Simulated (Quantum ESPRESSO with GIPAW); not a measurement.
# SrHfO3: which site gives which 17O line?

The values are calculated: DFT, PBEsol, plane-wave PAW (pslibrary 1.0.0 recipes), scalar-relativistic, GIPAW shieldings (Quantum ESPRESSO with GIPAW, a patched development version). Shieldings are without the macroscopic shape term, which is common to all sites.

```
CELL_PARAMETERS angstrom
-2.86399 2.86399 4.13294
2.86399 -2.86399 4.13294
2.86399 2.86399 -4.13294
ATOMIC_POSITIONS crystal
Hf 0.00000 0.00000 0.00000
Hf 0.50000 0.50000 0.00000
Sr 0.75000 0.25000 0.50000
Sr 0.25000 0.75000 0.50000
O 0.25000 0.25000 0.00000
O 0.75000 0.75000 0.00000
O 0.29954 0.79954 0.09909
O 0.79954 0.70046 0.50000
O 0.20046 0.29954 0.50000
O 0.70046 0.20046 0.90091
```

The cell is a computed entry of the Materials Project; it need not be the form that is stable at ambient conditions. The coordinates shown are those after relaxation (atoms relaxed).

The O sites:

| site | atom no. | atoms in cell | site symmetry | surroundings | bonds (Å) |
| --- | --- | --- | --- | --- | --- |
| O(1) | 5 | 2 | 422 | bound to Hf2Sr4 | 2.07 to 2.86 |
| O(2) | 7 | 4 | m2m | bound to Hf2Sr4 | 2.06 to 3.19 |

The lines, in order of position:

| line | σ_iso (ppm) | relative area | span (ppm) | skew |
| --- | --- | --- | --- | --- |
| A | -75.3 | 1 | 228.4 | 1.00 |
| B | -87.3 | 2 | 251.5 | 0.82 |

Q: Assign the lines to the sites.

The calculated assignment is A is O(1) (bound to Hf2Sr4); B is O(2) (bound to Hf2Sr4). The areas settle A and B, whose multiplicities are unique. O(1) lies on an axis of order three or more, which demands an axial or isotropic tensor.

Wall times in the study that this comes from, which may hold more runs than are used here (PBEsol, SrHfO3, 10 atoms), all on 4 MPI ranks of Arm Neoverse V2, shared host:

| program | run | k-mesh | cutoff | runs | wall time |
| --- | --- | --- | --- | --- | --- |
| Quantum ESPRESSO's pw.x | SCF | 4×4×4 | 55 Ry | 1 | 99 s |
| Quantum ESPRESSO | SCF | 5×5×5 | 55 Ry | 2 | 2.7 to 3.7 min each |
| Quantum ESPRESSO's gipaw.x | NMR shieldings | 5×5×5 | 55 Ry | 2 | 20 min each |
| Quantum ESPRESSO's pw.x | relaxation of atoms | 4×4×4 | 50 Ry | 1 | 5.8 min |

Each time is that of one step. Some steps read the files of earlier runs, which need not all be listed here.

[Banner, clock, file and message-heading lines were taken out of the pw.x and gipaw.x logs.]

[Logs are printed without paths, hosts, clocks, repeated set-up lines and the standing remarks that a program may print on its own settings, such as how far it seeks lower states.]

[Hosts, paths, dates, database ids (printed as entryN), source tags and the programs' standing remarks are cut or masked in the printed files.]

[This study's Quantum ESPRESSO runs used a patched development version (8.0dev).]
